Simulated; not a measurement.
# Sensitivity of the G0W0 gap of RbBr (Fm-3m)

Aim: change settings of a G0W0 run on RbBr (Fm-3m) and see what moves.

Calculated with an electronic-structure code; G0W0 on PBE, plane waves, PAW; PAW set soft_1.

The database entry behind the starting cell differs from later determinations by our own check (about 0.5 % short), so it need not match the best structure at ambient conditions.

## Step 1: The starting structure

It takes space group Fm-3m (No. 225, cubic). The conventional cell has a = 6.854 Å, b = 6.854 Å, c = 6.854 Å, α = 90.00°, β = 90.00°, γ = 90.00°. Rb has 6 Br at 3.43 Å nearest. Nearest to Br lie 6 Rb at 3.43 Å. Farther neighbours and most contacts between anions are not listed.

The cell and positions come from the Crystallography Open Database and are kept as given unless a step says otherwise.

## Step 2: The base run: 4×4×4 mesh, 240 empty bands, screening to 120 eV, PAW set soft_1 files

G0W0 replaces the xc potential by the self-energy, built once from these orbitals. Only a window of levels is corrected, while the sums run over the empty bands that the input names. This step takes PAW set soft_1 files.

input.yaml

```yaml
crystal:
  lattice:
    - [0.0, 3.427, 3.427]
    - [3.427, 0.0, 3.427]
    - [3.427, 3.427, 0.0]
  atoms:
    - { symbol: Rb, position: [0.0, 0.0, 0.0] }
    - { symbol: Br, position: [0.5, 0.5, 0.5] }
kpoints:
  mp_grid: { grid: [4, 4, 4] }
hamiltonian:
  xc: pbe
  pseudopotentials: { kind: paw, paw: { folder: soft_1 } }
scf:
  occupations: { method: fixed }
gw:
  n_empty_bands: 240
  ecut_chi: 120
  qp_bands: [v2, c2]
  qp_kpoints: band_edges
  screening: { model: contour_deformation }
```

Run with:

```console
$ dft run input.yaml --threads 24 --pin off --max-ram 82944MiB --backend cuda --events-out ev --progress --plain --runs-dir out --devices 1 --max-vram 78GiB
```

Numbers of over 12 decimals in the logs are rounded to 6 here.

Log:

```text
GPUs: using 1 of 1 available (devices: 1).
Engine: dft, aarch64-unknown-linux-gnu
Pseudopotentials: kind: paw
Pseudopotential: Rb, paw, valence charge 9, recommended cutoff 420 eV (normal), soft_1/Rb.paw
Pseudopotential: Br, paw, valence charge 7, recommended cutoff 420 eV (normal), soft_1/Br.paw
Functional definition: PBE
  parameter kappa = 0.804
  parameter beta = 0.066725
  exchange = pbe_x(kappa = kappa, mu = beta*pi^2/3)
  correlation = pbe_c(beta = beta)
device memory: the entry about to start is reckoned to put 2.3 GiB on a device that reports 182.5 GiB free (of which the cap on the GPU budget leaves the run 78.0 GiB)
GPU FFT provider: cuFFT
GPU libraries: cuBLAS 13.8.1, cuFFT 12.4.0, cuSOLVER 12.3.2
GPU matrix products: emulated (plane waves: as basis.precision tells), large ones in fixed point in workspaces of 1.00 GiB
Crystal: 2 atoms, lattice volume = 80.496 Å³
Basis set: ecut = 420 eV, 1591 PW (Γ)
Bands: 12, of which v1, the nominal top of the filled ones, is band 8 counted from 1 (7 counted from 0)
Symmetry: 48 space group operations
Space group: Fm-3m (ITA 225), of the structure as read, at distance tolerance 4.3e-5 Å
k-points: 8 of 64
Non-local potential: Rb, projectors of the file, l = 0: 3, l = 1: 2, l = 2: 2
Non-local potential: Br, projectors of the file, l = 0: 2, l = 1: 2, l = 2: 2
PAW form: soft (Blöchl's): semilocal exchange-correlation on the pseudo side does not see the compensation charge
PAW one-centre angular grid: Rb, 110 points (default); XC on 64 Gauss nodes
PAW one-centre angular grid: Br, 110 points (default); XC on 64 Gauss nodes
Initial density: superposition of atomic densities (chi_scale 0.1, normalization cell, long waves kept (reshape's long-wave potential 0.00 eV rms))
Initial wavefunctions: pseudopotential atomic-orbital guess
GPU buffer pool allocated for 46656 grid points (all kernels)
GPU transforms: local potential and band sums: pruned to the plane-wave sphere, on 36×36×36
Functional: x = pbe(κ = 0.804, μ = 0.219515), c = pbe(β = 0.066725)
SCF iter   1: F=—  HF=-6054.613130 eV  |F-HF|=—  |Δ(HF+E_count)|=         —  Δρ=2.89e-2  dr2=1.31e0  ethr=3.10e-3  ⟨swp⟩=6.0  Hψ=540  notcnv=0  defer=14
preconditioner: auto → none  [insulator: Δε(μ)=3.323 eV  Ē_g=13.281 eV  n_scr=14 (ndim 8)  ℏωp=15.5 eV  f_vac=0.000  ε∞_Penn≈2.4]
SCF iter   2: F=—  HF=-6054.081333 eV  |F-HF|=—  |Δ(HF+E_count)|=   5.32e-1  Δρ=7.42e-3  dr2=7.16e-2  ethr=3.10e-3  ⟨swp⟩=3.0  Hψ=267  notcnv=0  defer=14
SCF iter   3: F=—  HF=-6054.077422 eV  |F-HF|=—  |Δ(HF+E_count)|=   3.91e-3  Δρ=3.38e-3  dr2=9.92e-3  ethr=4.48e-4  ⟨swp⟩=2.0  Hψ=138  notcnv=0  defer=14
SCF iter   4: F=—  HF=-6054.083484 eV  |F-HF|=—  |Δ(HF+E_count)|=   6.06e-3  Δρ=9.34e-4  dr2=1.02e-3  ethr=6.20e-5  ⟨swp⟩=2.6  Hψ=144  notcnv=0  defer=14
[...]
G₀W₀ screening: q 1/8
[... further progress lines ...]
device memory: the entry about to start is reckoned to put 0.3 GiB on a device that reports 178.6 GiB free (of which the cap on the GPU budget leaves the run 78.0 GiB)
NSCF: frozen V_eff on 1 k-points
SCF converged after 7 iterations
Free energy (F): -6054.084361 eV
Harris-Foulkes:  -6054.084361 eV  (|F-HF|=7.59e-10)
Internal energy: -6054.084361 eV  (E = F + TS)
E sigma→0 (E₀):  -6054.084361 eV
Fermi energy:    1.246185 eV
--- Per-component energies (eV) ---
  E_band       = -106.745169
  E_kinetic    = 314.000847
  E_local      = -782.297309  (includes V_loc(G=0)·N_el)
  E_nonlocal   = 238.888623
  E_hartree    = 203.878098
  E_xc         = -322.289352
  E_vxc        = -239.748323  (∫ρ·V_xc dr)
  E_paw        = -4935.925800  (= ΣΔE_a)
  E_vpaw       = -45.345252  (= ΣTr[D̂ρ^β])
  E_aug_tail   = -0.000018  (compensation charges beyond the density's cutoff)
  E_ewald      = -770.339449
  E_smearing   = -0.000000  (= −TS)
  E_closure    = -0.000000  (closes the sum)
  Σ components = -6054.084361   (vs F -6054.084361, Δ=0.00e0)
--- Band table (eV; the first three rows and the last of 8) ---
  k-point 0: bands = [... 4 lower, -7.2439, 1.2462, 1.2462, 1.2462, 5.6105, 8.5285, 8.5285, 8.5285]
  k-point 1: bands = [... 4 lower, -7.2198, 0.6863, 1.0616, 1.0616, 6.8792, 8.3956, 9.2494, 9.2494]
  k-point 2: bands = [... 4 lower, -7.1960, 0.2589, 0.8921, 0.8921, 8.0609, 8.9659, 10.7362, 10.7362]
  k-point 7: bands = [... 4 lower, -7.2253, 0.7544, 0.8994, 0.8994, 8.3289, 8.3289, 9.5121, 9.8656]
--- G₀W₀: contour deformation, 6 samples at zero and on the imaginary axis and 2 off it, 64 q-points, 240 empty bands' worth ---
  eigenvalues of the whole cell's RPA ε∞ on this k-mesh (on a slab, of 1 + 4πα/V) = 2.3588, 2.3588, 2.3588; static W/v taken at q = 0 is 0.423949
  bands read: the sum over 248 bands ends inside a degenerate multiplet in 1 slot, whose members it reads at an even weight; the widest, k=1: bands 248 to 249 (counted from 1) at 1/2 each
  gw.qp_kpoints: band_edges: 8 of 8 stored k-points solved, in 1 pass; an edge of the gap read off the rows below is read off those points alone
    ik  band        ε_KS         Σx   Σc(E_QP)       V_xc       Z   E_QP_lin       E_QP  E_QP is
     0     7      1.2462   -19.3628     2.0487   -15.4499  0.8027    -0.6667    -0.6181  root
     0     8      1.2462   -19.3628     2.0487   -15.4499  0.8027    -0.6667    -0.6181  root
     0     9      5.6105    -4.1747    -2.9466    -7.6814  0.8624     6.1730     6.1705  root
     0    10      8.5285    -3.7837    -3.1945    -7.9404  0.8541     9.4998     9.4907  root
     1     7      1.0616   -19.0059     2.0761   -15.0457  0.8016    -0.8742    -0.8225  root
     1     8      1.0616   -19.0059     2.0761   -15.0457  0.8016    -0.8742    -0.8225  root
     1     9      6.8792    -4.9529    -3.0184    -8.6032  0.8548     7.5147     7.5112  root
     1    10      8.3956    -3.8680    -3.1407    -7.8106  0.8512     9.2040     9.1974  root
[...]
7     7      0.8994   -18.8953     2.1056   -14.8662  0.8026    -1.0792    -1.0242  root
     7     8      0.8994   -18.8953     2.1056   -14.8662  0.8026    -1.0792    -1.0242  root
     7     9      8.3289    -3.9026    -3.1149    -7.7698  0.8504     9.0871     9.0812  root
     7    10      8.3289    -3.9026    -3.1149    -7.7698  0.8504     9.0871     9.0812  root
```

Elapsed: 2 s, on 1 × NVIDIA GB200 (shared by 2 runs) with 24 threads of Arm Neoverse V2, shared host; peak memory 1.3 GiB.

In the SCF lines HF is the Harris–Foulkes energy and dr2 the Hartree energy of the density residual, in eV; the loop may stop once dr2 is under the threshold and the program's other checks hold. Hψ counts applications of the Hamiltonian.

Numbers from this step:

```
bands summed                                 : 248
RPA ε∞ on this mesh (eigenvalues)            : 2.359, 2.359, 2.359
plane waves in the screening matrix          : 259
q-points in the mesh                         : 64
G0W0 gap on the mesh                         : 6.789 eV
k of the valence top                         : 0, 0, 0
k of the conduction bottom                   : 0, 0, 0
starting gap on the mesh                     : 4.364 eV
Z at the valence top                         : 0.8027
Z at the conduction bottom                   : 0.8624
least direct G0W0 gap on the computed points : 6.789 eV
```

The gap on the mesh goes from 4.36 eV to 6.79 eV, a correction of +2.42 eV. Between the two edge states, bare exchange in place of the xc potential would open the gap by 7.42 eV, and correlation takes back 5.00 eV.

## Step 3: Variant: wider window of levels

input.yaml, as its differences from that of step 2:

```diff
@@ -16,6 +16,6 @@
 gw:
-  n_empty_bands: 240
-  ecut_chi: 120
-  qp_bands: [v2, c2]
-  qp_kpoints: band_edges
+  n_empty_bands: 182
+  ecut_chi: 100
+  qp_bands: [v8, c4]
+  qp_kpoints: [[0, 0, 0]]
   screening: { model: contour_deformation }
```

Log:

```text
GPUs: using 1 of 1 available (devices: 1).
[...]
GPU FFT provider: cuFFT
GPU libraries: cuBLAS 13.8.1, cuFFT 12.4.0, cuSOLVER 12.3.2
[...]
Crystal: 2 atoms, lattice volume = 80.496 Å³
Basis set: ecut = 420 eV, 1591 PW (Γ)
Bands: 12, of which v1, the nominal top of the filled ones, is band 8 counted from 1 (7 counted from 0)
Symmetry: 48 space group operations
[...]
k-points: 8 of 64
[...]
GPU buffer pool allocated for 46656 grid points (all kernels)
[...]
SCF iter   1: F=—  HF=-6054.613130 eV  |F-HF|=—  |Δ(HF+E_count)|=         —  Δρ=2.89e-2  dr2=1.31e0  ethr=3.10e-3  ⟨swp⟩=6.0  Hψ=540  notcnv=0  defer=14
[...]
SCF iter   7: F=-6054.084361 eV  HF=-6054.084361 eV  |F-HF|=7.59e-10  |Δ(HF+E_count)|=   3.86e-8  Δρ=1.20e-6  dr2=1.55e-9  ethr=6.25e-10  ⟨swp⟩=6.1  Hψ=422  notcnv=0
SCF 1 converged in 7 iterations: F = -6054.084361 eV  dr2 = 1.55e-9
[...]
NSCF: frozen V_eff on 8 k-points
[...]
G₀W₀ screening: q 1/8
[... further progress lines ...]
[...]
SCF converged after 7 iterations
Free energy (F): -6054.084361 eV
[...]
Internal energy: -6054.084361 eV  (E = F + TS)
E sigma→0 (E₀):  -6054.084361 eV
Fermi energy:    1.246185 eV
[...]
--- Band table (eV; the first three rows and the last of 8) ---
  k-point 0: bands = [... 4 lower, -7.2439, 1.2462, 1.2462, 1.2462, 5.6105, 8.5285, 8.5285, 8.5285]
  k-point 1: bands = [... 4 lower, -7.2198, 0.6863, 1.0616, 1.0616, 6.8792, 8.3956, 9.2494, 9.2494]
  k-point 2: bands = [... 4 lower, -7.1960, 0.2589, 0.8921, 0.8921, 8.0609, 8.9659, 10.7362, 10.7362]
  k-point 7: bands = [... 4 lower, -7.2253, 0.7544, 0.8994, 0.8994, 8.3289, 8.3289, 9.5121, 9.8656]
[...]
`?` marks the rows in doubt; gw_qp.tsv's column doubts and the gw_qp event give each row's grounds
[...]
0     1    -23.1705   -32.9897     9.0817   -22.5440  0.6557   -24.3877   -24.5345  root ?
     0     2    -10.9341   -26.7616     6.8769   -18.5683  0.7459   -12.4573   -12.2506  root ?
     0     3     -7.2439   -24.7736     3.1588   -19.0437  0.8195    -9.9224    -9.8150  root ?
     0     4     -7.2439   -24.7736     3.1588   -19.0437  0.8195    -9.9224    -9.8150  root ?
     0     5     -7.2439   -24.7736     3.1588   -19.0437  0.8195    -9.9224    -9.8150  root ?
     0     6      1.2462   -19.3628     2.1329   -15.4499  0.8036    -0.5776    -0.5338  root
     0     7      1.2462   -19.3628     2.1329   -15.4499  0.8036    -0.5776    -0.5338  root
     0     8      1.2462   -19.3628     2.1329   -15.4499  0.8036    -0.5776    -0.5338  root
     0     9      5.6105    -4.1747    -2.9260    -7.6814  0.8626     6.1938     6.1911  root
     0    10      8.5285    -3.7837    -3.1691    -7.9404  0.8543     9.5257     9.5161  root
     0    11      8.5285    -3.7837    -3.1691    -7.9404  0.8543     9.5257     9.5161  root
     0    12      8.5285    -3.7837    -3.1691    -7.9404  0.8543     9.5257     9.5161  root
```

It took 2 s on 1 × NVIDIA GB200 (shared by 2 runs) with 24 threads; peak memory 1.2 GiB.

Absolute levels on the run's own zero. QP, by row:

| k index | band | KS (eV) | Sigma_x (eV) | Sigma_c (eV) | Vxc (eV) | Z | QP linearised (eV) | QP (eV) | source | doubts |
| --- | --- | --- | --- | --- | --- | --- | --- | --- | --- | --- |
| 0 | 1 | -23.17 | -32.99 | 9.082 | -22.54 | 0.6557 | -24.39 | -24.53 | root | energies_apart |
| 0 | 2 | -10.93 | -26.76 | 6.877 | -18.57 | 0.7459 | -12.46 | -12.25 | root | energies_apart |
| 0 | 3 | -7.244 | -24.77 | 3.159 | -19.04 | 0.8195 | -9.922 | -9.815 | root | energies_apart |
| 0 | 4 | -7.244 | -24.77 | 3.159 | -19.04 | 0.8195 | -9.922 | -9.815 | root | energies_apart |
| 0 | 5 | -7.244 | -24.77 | 3.159 | -19.04 | 0.8195 | -9.922 | -9.815 | root | energies_apart |
| 0 | 6 | 1.246 | -19.36 | 2.133 | -15.45 | 0.8036 | -0.5776 | -0.5338 | root |  |
| 0 | 7 | 1.246 | -19.36 | 2.133 | -15.45 | 0.8036 | -0.5776 | -0.5338 | root |  |
| 0 | 8 | 1.246 | -19.36 | 2.133 | -15.45 | 0.8036 | -0.5776 | -0.5338 | root |  |
| 0 | 9 | 5.611 | -4.175 | -2.926 | -7.681 | 0.8626 | 6.194 | 6.191 | root |  |
| 0 | 10 | 8.528 | -3.784 | -3.169 | -7.94 | 0.8543 | 9.526 | 9.516 | root |  |
| 0 | 11 | 8.528 | -3.784 | -3.169 | -7.94 | 0.8543 | 9.526 | 9.516 | root |  |
| 0 | 12 | 8.528 | -3.784 | -3.169 | -7.94 | 0.8543 | 9.526 | 9.516 | root |  |

Against the base:

| setting | base | variant |
| --- | --- | --- |
| empty bands | 240 | 182 |
| screening cutoff (eV) | 120 | 100 |
| levels asked | v2 to c2 | v8 to c4 |
| points asked | band edges | [[0, 0, 0]] |

## Step 4: Summary of results

* base: 6.79 eV, 2 s
* wider window of levels: direct gap at the listed points 6.72 eV, 2 s

**Reading.** Wider window of levels: only the listed points were computed; the least direct gap there is 6.72 eV, with empty bands, screening cutoff, levels asked and points asked changed against the base. All runs here use a coarse mesh and modest cutoffs; they test settings and are not final values. The many-body steps are scalar-relativistic: spin-orbit coupling is not in them.

[Paths, hosts, dates, memory and timing lines, banners, echoed tables and standing remarks are left out of the program output.]

[Logs are printed without paths, hosts, clocks, repeated set-up lines and the standing remarks that a program may print on its own settings, such as how far it seeks lower states.]

[Runs of the session that timed out or met a known fault of the program may be left out.]

[Cells called generated may have been cut or substituted from an entry of the Crystallography Open Database or the Materials Project.]

[Hosts, paths, dates, database ids (printed as entryN), source tags and the programs' standing remarks are cut or masked in the printed files.]
